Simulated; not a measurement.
# Collinear magnetic orders of KVF3, part 2 of 2

Aim: find out whether KVF3 carries moments, and which collinear order costs least.

Plane-wave spin-polarised DFT; first run at PBEsol with U = 3.2 eV on V d; each input names its own settings.

So far, largest site moment (μB): step 2 (run 1 (ferro +)) 2.23; step 3 (run 2 (antiferro q=(1/2,1/2,1/2) +−)) 2.22.

### Step 4. Order 3, typed as antiferro q=(0,1/2,1/2) +−

Level of this step: PBEsol with U = 3.2 eV on V d; plane-wave spin-polarised DFT, collinear, PAW, self-consistent single point; PAW set soft_1.

A self-consistent run from these starting moments shows which magnetic state they lead to.

To compare like with like, the orbital state of the lowest run so far is carried over.

This order needs a doubled cell of 10 atoms.

This run holds the same structure in another cell (a 8.262 → 4.131 Å, b 5.842 → 8.262 Å, α 60.0 → 45.0°, β 45.0 → 90.0°, γ 45.0 → 90.0°).

input.yaml

```yaml
crystal:
  lattice:
    - [4.131, 0.0, 0.0]
    - [0.0, 8.262, 0.0]
    - [0.0, 4.131, 4.131]
  atoms:
    - { symbol: K, position: [0.0, 0.0, 0.0] }
    - { symbol: K, position: [0.0, 0.5, 0.0] }
    - { symbol: V, position: [0.5, 0.0, 0.5], spin: 2.0 }
    - { symbol: V, position: [0.5, 0.5, 0.5], spin: -2.0 }
    - { symbol: F, position: [0.5, 0.25, 0.0] }
    - { symbol: F, position: [0.5, 0.75, 0.0] }
    - { symbol: F, position: [0.0, 0.0, 0.5] }
    - { symbol: F, position: [0.0, 0.5, 0.5] }
    - { symbol: F, position: [0.5, 0.75, 0.5] }
    - { symbol: F, position: [0.5, 0.25, 0.5] }
magnetization:
  spin_polarized: true
kpoints:
  mp_grid: { grid: [8, 4, 8] }
hamiltonian:
  xc: pbesol
  hubbard:
    occupation_matrices:
      a1_more:
        matrix:
          - [0.1169, 0.0, 0.0, 0.0, 0.0]
          - [0.0, 0.9952, 0.0, 0.0, 0.0]
          - [0.0, 0.0, 0.9952, 0.0, 0.0]
          - [0.0, 0.0, 0.0, 0.1169, 0.0]
          - [0.0, 0.0, 0.0, 0.0, 0.9952]
      a1_less:
        matrix:
          - [0.095, 0.0, 0.0, 0.0, 0.0]
          - [0.0, 0.0403, 0.0, 0.0, 0.0]
          - [0.0, 0.0, 0.0403, 0.0, 0.0]
          - [0.0, 0.0, 0.0, 0.095, 0.0]
          - [0.0, 0.0, 0.0, 0.0, 0.0403]
    sites:
      - { site: 2, l: d, u_eff: 3.2, starting_ns: [{ spin: up, occupation_matrix: a1_more }, { spin: down, occupation_matrix: a1_less }] }
      - { site: 3, l: d, u_eff: 3.2, starting_ns: [{ spin: up, occupation_matrix: a1_less }, { spin: down, occupation_matrix: a1_more }] }
  pseudopotentials: { kind: paw, paw: { folder: soft_1 }, xc_functional: pbe }
scf:
  occupations: { method: fermi_dirac, width: 0.05 }
  lower_state_search: "off"
checkpoint:
  write: ground.run
  compress: false
  write_wavefunctions: false
  write_every: 100000
```

On the command line:

```bash
$ dft run input.yaml --threads 4 --pin off --max-ram 8192MiB --backend cpu --events-out ev --progress --plain --runs-dir out
```

Numbers of over 12 decimals in the logs are rounded to 6 here.

The program printed:

```text
[...]
Crystal: 10 atoms, lattice volume = 140.992 Å³
Basis set: ecut = 420 eV, 2729 PW (Γ)
Bands: 55, of which v1, the nominal top of the filled ones, is band 43 counted from 1 (42 counted from 0)
Symmetry: 16 space group operations
[...]
k-points: 45 of 256
[...]
Starting moments: Σ|m| = 4 μB on 2 of 10 sites
[...]
Free energy (F): -13612.750992 eV
[...]
Internal energy: -13612.750992 eV  (E = F + TS)
E sigma→0 (E₀):  -13612.750992 eV
Fermi energy:    8.648973 eV
[...]
--- Specified on-site occupations, and those of the state reported ---
  electrons in the specified blocks: 7.0606 specified, 7.0558 found
[...]
Occupation matrices written to <dir>
[key lines of the parts left out:]
SCF converged after 11 iterations
Magnetization: 0.0000 μB (43.0000 up, 43.0000 down)
```

Wall time 8 s (4 threads of Arm Neoverse V2, shared host); peak memory 0.96 GiB.

Site moment by atom:

```
atom  site moment (μB)
  K1              0.00
  K2              0.00
  V3              2.22
  V4             -2.22
  F5              0.00
  F6              0.00
  F7              0.02
  F8             -0.02
  F9              0.00
 F10              0.00
```

The run ends antiferromagnetic, with moments up to 2.22 μB, 4.96 meV an atom below the first run in free energy.

### Step 5. Order 4, typed as antiferro q=(0,0,1/2) +−

A self-consistent run from these starting moments shows which magnetic state they lead to.

To compare like with like, the orbital state of the lowest run so far is carried over.

The cell is doubled to 10 atoms to hold this order.

This run holds the same structure in another cell (b 8.262 → 4.131 Å, c 5.842 → 8.262 Å, α 45.0 → 90.0°).

input.yaml, the sections that differ from step 4:

```yaml
crystal:
  lattice:
    - [4.131, 0.0, 0.0]
    - [0.0, 4.131, 0.0]
    - [0.0, 0.0, 8.262]
  atoms:
    - { symbol: K, position: [0.0, 0.0, 0.0] }
    - { symbol: K, position: [0.0, 0.0, 0.5] }
    - { symbol: V, position: [0.5, 0.5, 0.25], spin: 2.0 }
    - { symbol: V, position: [0.5, 0.5, 0.75], spin: -2.0 }
    - { symbol: F, position: [0.5, 0.5, 0.0] }
    - { symbol: F, position: [0.5, 0.5, 0.5] }
    - { symbol: F, position: [0.0, 0.5, 0.25] }
    - { symbol: F, position: [0.0, 0.5, 0.75] }
    - { symbol: F, position: [0.5, 0.0, 0.25] }
    - { symbol: F, position: [0.5, 0.0, 0.75] }
kpoints:
  mp_grid: { grid: [8, 8, 4] }
# magnetization, hamiltonian, scf, checkpoint: as in step 4
```

The program printed:

```text
[...]
Crystal: 10 atoms, lattice volume = 140.992 Å³
Basis set: ecut = 420 eV, 2763 PW (Γ)
Bands: 55, of which v1, the nominal top of the filled ones, is band 43 counted from 1 (42 counted from 0)
Symmetry: 16 space group operations
[...]
k-points: 45 of 256
[...]
Starting moments: Σ|m| = 4 μB on 2 of 10 sites
[...]
Free energy (F): -13612.725739 eV
[...]
Internal energy: -13612.725739 eV  (E = F + TS)
E sigma→0 (E₀):  -13612.725739 eV
Fermi energy:    8.725484 eV
[...]
--- Specified on-site occupations, and those of the state reported ---
  electrons in the specified blocks: 7.0606 specified, 7.0513 found
[...]
Occupation matrices written to <dir>
[key lines of the parts left out:]
SCF converged after 11 iterations
Magnetization: 0.0000 μB (43.0000 up, 43.0000 down)
```

Wall time 7.7 s (4 threads); peak memory 0.96 GiB; 29 s of CPU time.

The run ends antiferromagnetic, with moments up to 2.22 μB, 2.44 meV an atom below the first run in free energy.

### Step 6. Order 5, typed as ferro +

An open shell under U can end in several orbital states, so this order is run again from the occupation matrices of the lowest run so far.

input.yaml

```yaml
crystal:
  lattice:
    - [4.131, 0.0, 0.0]
    - [0.0, 4.131, 0.0]
    - [0.0, 0.0, 4.131]
  atoms:
    - { symbol: K, position: [0.0, 0.0, 0.0] }
    - { symbol: V, position: [0.5, 0.5, 0.5], spin: 2.0 }
    - { symbol: F, position: [0.5, 0.5, 0.0] }
    - { symbol: F, position: [0.0, 0.5, 0.5] }
    - { symbol: F, position: [0.5, 0.0, 0.5] }
magnetization:
  spin_polarized: true
kpoints:
  mp_grid: { grid: [8, 8, 8] }
hamiltonian:
  xc: pbesol
  hubbard:
    occupation_matrices:
      a1_more:
        matrix:
          - [0.1169, 0.0, 0.0, 0.0, 0.0]
          - [0.0, 0.9952, 0.0, 0.0, 0.0]
          - [0.0, 0.0, 0.9952, 0.0, 0.0]
          - [0.0, 0.0, 0.0, 0.1169, 0.0]
          - [0.0, 0.0, 0.0, 0.0, 0.9952]
      a1_less:
        matrix:
          - [0.095, 0.0, 0.0, 0.0, 0.0]
          - [0.0, 0.0403, 0.0, 0.0, 0.0]
          - [0.0, 0.0, 0.0403, 0.0, 0.0]
          - [0.0, 0.0, 0.0, 0.095, 0.0]
          - [0.0, 0.0, 0.0, 0.0, 0.0403]
    sites:
      - { site: 1, l: d, u_eff: 3.2, starting_ns: [{ spin: up, occupation_matrix: a1_more }, { spin: down, occupation_matrix: a1_less }] }
  pseudopotentials: { kind: paw, paw: { folder: soft_1 }, xc_functional: pbe }
scf:
  occupations: { method: fermi_dirac, width: 0.05 }
  lower_state_search: "off"
checkpoint:
  write: ground.run
  compress: false
  write_wavefunctions: false
  write_every: 100000
```

The program printed:

```text
[...]
Crystal: 5 atoms, lattice volume = 70.496 Å³
Basis set: ecut = 420 eV, 1357 PW (Γ)
Bands: 28, of which v1, the nominal top of the filled ones, is band 22 counted from 1 (21 counted from 0)
Symmetry: 48 space group operations
[...]
k-points: 35 of 512
[...]
Starting moments: Σ|m| = 2 μB on 1 of 5 sites
[...]
Free energy (F): -6806.350677 eV
[...]
Internal energy: -6806.350677 eV  (E = F + TS)
E sigma→0 (E₀):  -6806.350677 eV
Fermi energy:    8.683160 eV
[...]
--- Specified on-site occupations, and those of the state reported ---
  electrons in the specified blocks: 3.5303 specified, 3.5234 found
[...]
Occupation matrices written to <dir>
[key lines of the parts left out:]
SCF converged after 12 iterations
Magnetization: 3.0000 μB (23.0000 up, 20.0000 down)
```

Wall time 3.7 s (4 threads); peak memory 0.52 GiB.

The run ends ferromagnetic, with moments up to 2.23 μB.

It ends on the same state as the earlier run of this order.

### Step 7. The states side by side

Lowest of the starts tried; no proof of the ground state. Ranking, by row:

```
                 typed order        final state  order kept  energy over the lowest (meV an atom)  energy (meV a magnetic atom)  largest moment (μB)  net moment (μB a cell)  atoms
antiferro q=(1/2,1/2,1/2) +-  antiferromagnetic         yes                                     0                             0                2.222                       0     10
  antiferro q=(0,1/2,1/2) +-  antiferromagnetic         yes                                 2.484                         12.42                2.223                       0     10
    antiferro q=(0,0,1/2) +-  antiferromagnetic         yes                                 5.009                         25.05                2.224                       0     10
                     ferro +      ferromagnetic         yes                                 7.448                         37.24                2.226                       3      5
```

### Step 8. Do the couplings give these energies?

Couplings from a run on the lowest state (constrained moments), the nearest shells, then any above a tenth of the largest J:

```
pair  distance (Å)  mean J (meV)  range within the shell (meV)
 V–V          4.13         -3.12                             0
 V–V          5.84        0.0076                             0
 V–V          7.16      -0.00187                             0
 V–V          8.26       0.00131                             0
 V–V          9.24        6.0e-5                             0
```

With E = −Σ J e·e over ordered pairs, summed pair by pair out to 10.12 Å, the orders cost (meV a magnetic atom):

```
                 typed order  self-consistent  from the couplings
antiferro q=(1/2,1/2,1/2) +-              0.0                 0.0
  antiferro q=(0,1/2,1/2) +-             12.4                12.6
    antiferro q=(0,0,1/2) +-             25.0                25.1
                     ferro +             37.2                37.4
```

### Step 9. Summary of results

| Item | Value |
| --- | --- |
| lowest state found | antiferromagnetic (typed antiferro q=(1/2,1/2,1/2) +−) |
| largest site moment in that state | 2.22 μB |
| net moment a cell in that state | 0 μB |
| next state | antiferromagnetic, 12.4 meV a magnetic atom higher |

In words: Of the runs that finished, the antiferromagnetic state from the start «antiferro q=(1/2,1/2,1/2) +−» lies lowest, with moments up to 2.22 μB, 12 meV a magnetic atom below the next, another antiferromagnetic state. The moments on V change by no more than 1 % between the orders, so they keep their size. The couplings rank the orders as the self-consistent runs do; the largest miss is 0.205 meV, on an order at 37.2 meV.

What this leaves open: Only 4 distinct collinear end states were compared; further patterns, canted and longer-period orders are not in the ranking. The cell is a database entry; whether it is the phase that this substance takes at low temperature was not checked, so the results belong to this structure alone. The program's own search for lower states was off in the run that this rests on.

[Logs and program files are shortened in this print: banners, set-up blocks, solver, clock and traceback lines can be left out without a mark of their own.]

[Logs are printed without paths, hosts, clocks, repeated set-up lines and the standing remarks that a program may print on its own settings, such as how far it seeks lower states.]

[Hosts, paths, dates, database ids (printed as entryN), source tags and the programs' standing remarks are cut or masked in the printed files.]

[Where a cell is said to come from a database of computed structures, the database is the Materials Project.]
